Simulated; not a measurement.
# Rb_Mg (0) in a 56-atom cell of MgSc2S4 (Fd-3m), part 2 of 3

Wanted: the geometry of Rb_Mg at charge 0 in MgSc2S4 (Fd-3m), and the states that it brings. We take a cell of 56 host atoms with 1 Mg taken out and 1 Rb put in.

Plane-wave PAW DFT, PBEsol; relaxation and single points of a defect supercell.

So far: Set-up; Geometry, PBEsol.

## Step 3: Single point on the relaxed structure

Level of this step: plane-wave PAW DFT, PBEsol; single point of a neutral defect supercell on the structure relaxed with PBEsol.

Defect states can disperse in a cell of this size, so the energy is taken again at a 2×2×2 shifted mesh, on the relaxed structure. This run also reports how far each state near the gap is spread, and the spin density at the nuclei.

The sampling is now a 2×2×2 shifted mesh.

Contents of q0_M1.point/input.yaml:

```yaml
crystal:
  checkpoint: "../q0_M1.relax.run"
  host: checkpoint
basis:
  ecutwfc: 420
  xc_grid: 2
hamiltonian:
  xc: pbesol
kpoints:
  mp_grid: { grid: [2, 2, 2], shift: [0.5, 0.5, 0.5] }
magnetization:
  spin_polarized: true
  initial_magnetization: 1
  spin_locking: { lock_magnetization: hard }
scf:
  occupations: { method: fermi_dirac, width: 0.01 }
  max_iter: 60
output:
  forces: true
  eigenvalues: true
  charged_corrections:
    epsilon: 6.61
    static_epsilon: 15.67
    defect_position: [0.25, 0.75, 0.75]
  eigenstates: { localisation: true }
  populations: true
  efg: {}
  band_densities: [{ bands: [v1, v1] }, { bands: [c1, c1] }]
  write_density: true
  write_potential: true
  volumetric_format: npy
checkpoint:
  read: "../q0_M1.relax.run"
  write: "../q0_M1.point.run"
  compress: false
  write_wavefunctions: false
  write_every: 100000
```

The run is started by

```bash
$ dft run input.yaml --threads 4 --pin off --max-ram 7536MiB --backend cpu --events-out ev --progress --plain --runs-dir out
```

Numbers of over 12 decimals in the logs are rounded to 6 here.

Log:

```text
[...]
crystal.checkpoint: the structure is that of <dir>, a `relax` run, at its step 9: its result, under pbesol at a charge of 0 e; 56 atoms read, 0 with a starting moment; crystal.structure_sha256 for this input is
Rb: output.efg is read without spin–orbit coupling, which moves field gradients at and beside such atoms by some per cent and up to a factor of two; PAW files take it under magnetization.noncollinear and magnetization.spin_orbit
[...]
Crystal: 56 atoms, lattice volume = 1184.527 Å³
Basis set: ecut = 420 eV, 23031 PW (Γ), exchange–correlation on 144×144×144 points (8 copies of the dense FFT grid, shifted against one another)
Bands: 280, of which v1, the nominal top of the filled ones, is band 224 counted from 1 (223 counted from 0)
Symmetry: 1 space group operations
[...]
k-points: 4 of 8 (time reversal used)
[...]
Starting moments: Σ|m| = 1 μB on 56 of 56 sites; this step starts from the density that it was given
[...]
SCF iter   8: F=-78798.781852 eV  HF=-78798.781852 eV  |F-HF|=3.33e-9  |Δ(HF+E_count)|=   2.91e-8  Δρ=3.35e-7 (↑2.74e-7 ↓3.35e-7)  dr2=9.19e-9  dr2_m=4.71e-11  M=1.000 μB ∫|m|=1.073 μB  ethr=1.18e-11  ⟨swp⟩=7.0  Hψ=11846  notcnv=0
SCF 1 converged in 8 iterations: F = -78798.781852 eV  dr2 = 9.19e-9
[...]
SCF converged after 8 iterations
Stability checked in part: among states of this total moment the steps that led to this state did not find it unstable. No probe was made; neither looks for a lower state of another moment (fixed_total_moment; see scf.lower_state_search)
Magnetization: 1.0000 μB (224.0000 up, 223.0000 down)
Absolute magnetization: 1.0755 μB (∫|ρ↑−ρ↓|, with the PAW one-centre terms)
[...]
Per-site moments (μB) at R_I (Å): [(0.000286058, 1.002682), (0.000281985, 1.002406), (0.000455179, 1.001563), [... 53 left out ...]
Free energy (F): -78798.781852 eV
[...]
Internal energy: -78798.781305 eV  (E = F + TS)
E sigma→0 (E₀):  -78798.781578 eV
Entropy (-TS):   -0.000547 eV (-0.010 meV/atom)
Fermi energy:    6.050223 (↑ 7.019210, ↓ 5.999391) eV
[...]
--- Forces (eV/Å), atoms counted from 1 ---
  atom   1  Mg    -0.02106716    -0.00619588    -0.00175426
  atom   2  Mg    -0.03020118    -0.00703695    -0.01094928
  [... 3 atoms left out ...]
  atom   6  Rb     0.08997117     0.01393851     0.01600950
  [... 19 atoms left out ...]
  atom  26  S      0.01553094    -0.01115790    -0.01289992
  [... 5 atoms left out ...]
  atom  32  S     -0.05335155     0.02132303     0.02287655
  [... 5 atoms left out ...]
  atom  38  S     -0.02740355    -0.01100406     0.03064175
  [... 3 atoms left out ...]
  atom  42  S     -0.03139718    -0.00987689    -0.01317663
  [... 2 atoms left out ...]
  atom  45  S      0.02385998    -0.01131082    -0.01430016
  atom  46  S      0.03234420     0.00901484    -0.01751914
  [... 2 atoms left out ...]
  atom  49  S      0.03485194    -0.01372391     0.00742220
  atom  50  S      0.01971840    -0.01587420    -0.00942310
  [... 3 atoms left out ...]
  atom  54  S     -0.02452115     0.02859799    -0.01038656
  [... 2 atoms left out ...]
  max |Σ_I F_I| component: 4.18e-6 eV/Å
--- PAW observables at the nuclei: V_zz in 10²¹ V/m², potentials from the cell's mean, atoms counted from 1 ---
  [... 10 lines on atoms farther from the defect left out ...]
  atom   6  Rb V_zz =    +1.902157   η = 0.1353   by run symmetry: allowed
            electrostatic potential = -5307.069550 V   contact ρ = 361350.501021 e/Å³   contact ρ_s (e/Å³): all electrons +0.013687, valence +0.019732
  [... 38 lines on atoms farther from the defect left out ...]
  atom  26  S  V_zz =    -0.924640   η = 0.0959   by run symmetry: allowed
[...]
atom  32  S  V_zz =    +1.021016   η = 0.8771   by run symmetry: allowed
[...]
atom  38  S  V_zz =    +2.712606   η = 0.2757   by run symmetry: allowed
[...]
atom  42  S  V_zz =    -0.886643   η = 0.1919   by run symmetry: allowed
[...]
atom  45  S  V_zz =    +1.859544   η = 0.9387   by run symmetry: allowed
[...]
atom  46  S  V_zz =    +1.828669   η = 0.9674   by run symmetry: allowed
[...]
atom  49  S  V_zz =    +1.801111   η = 0.9585   by run symmetry: allowed
[...]
atom  50  S  V_zz =    +1.838590   η = 0.9239   by run symmetry: allowed
[...]
atom  54  S  V_zz =    +2.949894   η = 0.2552   by run symmetry: allowed
[...]
--- Band table (eV; the first three rows and the last of 8) ---
[...]
[... further k-points left out ...]
--- Löwdin populations: 56 sites ---
  site symbol       q [e]    m [muB]
     0     Mg      8.5551    -0.0005
     1     Mg      8.5557    -0.0005
  [... 3 atoms left out ...]
     5     Rb      8.2650     0.0131
  [... 19 atoms left out ...]
    25      S      6.5294     0.0141
  [... 5 atoms left out ...]
    31      S      6.7233     0.0218
  [... 5 atoms left out ...]
    37      S      6.4839     0.1351
  [... 3 atoms left out ...]
    41      S      6.5239     0.0162
  [... 2 atoms left out ...]
    44      S      6.7063     0.0215
    45      S      6.7069     0.0215
  [... 2 atoms left out ...]
    48      S      6.7078     0.0217
    49      S      6.7063     0.0217
  [... 3 atoms left out ...]
    53      S      6.4816     0.1428
  [... 2 atoms left out ...]
  spilling = 0.004916 (of n_electrons = 447.000000)
--- Band densities, each state counted as filled ---
  window                                       electrons  max residual (eV)  cut levels
  bands: [v1, v1]                    1.000000 + 1.000000             1.5e-4           0
  bands: [c1, c1]                    1.000000 + 1.000000             2.1e-4           0
```

Elapsed: 2.6 min, on 4 threads of Intel Xeon 6975P-C (Granite Rapids), shared host; peak memory 6.3 GiB.

Reading the cycles: dr2 is the Hartree energy of the density residual (eV), the measure of convergence; HF is the Harris–Foulkes estimate of the energy, which meets the free energy F at convergence.

Under PBEsol at a 2×2×2 shifted mesh the largest force component on this structure is 0.09 eV/Å.

From eigenstates.tsv, first k-point; energies on the run's zero. The participation number counts the atoms that a state is spread over, of 56; bands count from 0.

```csv
spin,band,energy (eV),occupation,participation,largest share on,share
down,217,5.437,1.00,30.4,S31,0.07
down,218,5.551,1.00,10.8,S42,0.26
down,219,5.581,1.00,32.6,S41,0.05
down,220,5.707,1.00,25.9,S42,0.08
down,221,5.784,1.00,23.2,S42,0.09
down,222,5.950,0.99,32.9,S26,0.06
down,223,6.160,0.00,17.0,S54,0.14
down,224,8.000,0.00,26.6,Sc23,0.09
down,225,8.008,0.00,28.3,Sc23,0.07
down,226,8.010,0.00,27.3,Sc15,0.07
down,227,8.236,0.00,27.9,Sc14,0.07
up,218,5.532,1.00,10.5,S42,0.26
up,219,5.558,1.00,32.5,S41,0.05
up,220,5.672,1.00,27.4,S42,0.08
up,221,5.755,1.00,22.9,S42,0.09
up,222,5.915,1.00,33.8,S26,0.06
up,223,6.058,1.00,20.3,S54,0.11
up,224,7.994,0.00,26.6,Sc23,0.08
up,225,8.005,0.00,28.2,Sc23,0.07
up,226,8.007,0.00,27.4,Sc15,0.07
up,227,8.232,0.00,28.0,Sc14,0.07
up,228,8.251,0.00,27.6,Sc24,0.08
```

Löwdin populations of the atoms near the centre, and their excess over far atoms of the same element, which can also hold differences between inequivalent host sites (the log counts sites from 0):

```
atom  distance from the centre (Å)  electrons  excess
 Rb6                          0.40      8.265       -
 S26                          2.62      6.529  -0.158
 S42                          2.64      6.524  -0.163
 S38                          2.93      6.484  -0.203
 S54                          2.93      6.482  -0.206
 S46                          4.25      6.707   0.020
 S49                          4.25      6.708   0.021
 S45                          4.28      6.706   0.019
```

The largest moments in the atoms' spheres: S54 0.10, S38 0.09, S37 0.05, S53 0.05, S44 0.03, S43 0.03 μB.

Contact couplings A = (2/3) μ0 ge μB gN μN ρs / (2S h), for each element's most abundant magnetic isotope:

| atom | isotope | distance from the centre (Å) | contact spin density (e/Å³) | A (MHz) |
| --- | --- | --- | --- | --- |
| S54 | 33S | 2.93 | 0.0827 | 4.2 |
| S38 | 33S | 2.93 | 0.0789 | 4.0 |
| Sc19 | 45Sc | 6.94 | -0.0208 | -3.4 |
| Sc22 | 45Sc | 4.59 | -0.0205 | -3.3 |
| Sc15 | 45Sc | 6.94 | -0.0203 | -3.3 |
| Sc9 | 45Sc | 4.57 | -0.0201 | -3.2 |
| Sc21 | 45Sc | 4.60 | -0.0198 | -3.2 |
| Sc10 | 45Sc | 4.57 | -0.0194 | -3.1 |
| Sc16 | 45Sc | 4.47 | -0.0160 | -2.6 |
| Sc20 | 45Sc | 4.47 | -0.0152 | -2.5 |

Spin density in the ac plane at fractional y = 0.750, through the centre, with atoms of Rb and Mg within 0.45 Å of it.

Ten even steps from '_' (-0.13 × 1e-3 e/Å³) to '@' (9.13 × 1e-3 e/Å³), each cell a mean:
```
____________________________________________________________
__________________________________________________....______
______..__________________________________________......____
____________::--..________________________________....______
__________::%%@@==..________________________________________
________::------::__________________________________________
________..--++**--__________________________________________
__________..==++::__________________________________________
______..__________________________________________....______
______....________________________________________......____
____________________________________________________________
____________________________________________________________
____________________________________________________________
____________________________________________________________
______....__________________________________________________
______....__________________________________________________
____________________________________________________________
____________________________________________________________
____________________________________________________________
________..__________________________________________________
______....__________________________________________________
____________________________________________________________
____________________________________________________________
____________________________________________________________
```
Columns run along a (10.6 Å), rows up along c (10.6 Å). Atoms in or near the plane, at fractional coordinates: Rb at (0.21, 0.75), Mg at (0.75, 0.25).

Valence density in the ac plane at fractional y = 0.750, through the centre, with atoms of Rb and Mg within 0.45 Å of it. It is the smooth field of the valence electrons, not physical close to the nuclei.

Ten steps, logarithmic in the rise over the least value, from '_' (0 e/Å³) to '@' (21 e/Å³), each cell a mean:
```
____________________________________________________________
____________________________________......________......____
__________________________________....::....____....::....__
________..::--::..________________..........____....::....__
______..--==++==--::________________......________......____
______::==++======::________________________________________
______..==++==++==::__________________..____________....____
______..::--====::..______________........______..........__
__________......__________________....::....____....::....__
__________________________________..........____..........__
______________________________________..____________..______
____________________________________________________________
____________________________________________________________
____........________......__________________________________
____..::::....____....::....________________________________
____....::....____..........________________________________
______......________......______________..--**++::__________
________________________________________..##@@@@++__________
________..____________..________________..**%%%%==__________
____........______........________________..::::..__________
____..::::....____....::....________________________________
____....::....____........__________________________________
______......________________________________________________
____________________________________________________________
```
Columns run along a (10.6 Å), rows up along c (10.6 Å). Atoms in or near the plane, at fractional coordinates: Rb at (0.21, 0.75), Mg at (0.75, 0.25).

Electrostatic potential energy in the ac plane at fractional y = 0.750, through the centre, with atoms of Rb and Mg within 0.45 Å of it. With pseudopotentials it is smooth inside the atoms' cores, unlike the true potential.

Values in eV, 13 rows by 16 columns, each cell a mean:
```
 11  11  11  11  11  11  11  11  11   9   8   9  10   9   9  10
 11  10   8   5   7  10  11  11  10   7   5   8   9   6   5   9
 10   7  -9 -17 -10   7  11  11  11   9   8   9  10   8   8  10
 10   7 -12 -19 -14   6  11  11  11   9   9   9  10   9   9  10
 11  10   5   0   5   9  11  11  10   7   5   8   9   6   6   9
 11  11  11  10  11  11  11  11  10   8   7   9   9   8   8  10
 11  11  11  11  11  10  10  11  11  11  11  11  11  11  11  11
 10   8   7   9   9   7   6   9  11  11  10  10  10  10  11  11
 10   7   6   8   9   7   6   9  11  10   7   0  -2   6  10  11
 10   9   8   9  10   9   9  10  11  10   3 -16 -19  -3   9  11
 10   8   7   9   9   7   7   9  11  10   6  -5  -8   4  10  11
 10   7   5   8   9   6   5   8  11  11  10   9   9  10  10  11
 11  10  10  11  11   9   9  10  11  11  11  11  11  11  11  11
```
Columns run along a (10.6 Å; values clipped at the 3rd and 97th percentile), rows up along c (10.6 Å). Atoms in or near the plane, at fractional coordinates: Rb at (0.21, 0.75), Mg at (0.75, 0.25).

[end of part 2 of 3]

[Logs are printed without paths, hosts, clocks, repeated set-up lines and the standing remarks that a program may print on its own settings, such as how far it seeks lower states.]

[Hosts, paths, dates, database ids (printed as entryN), source tags and the programs' standing remarks are cut or masked in the printed files.]

[A defect's name tells the site on which it was built; relaxed atoms can leave that site.]

[For some hosts the program warned that the k-mesh of the response run may be too coarse for force constants and the static dielectric constant; such warnings are not shown here.]
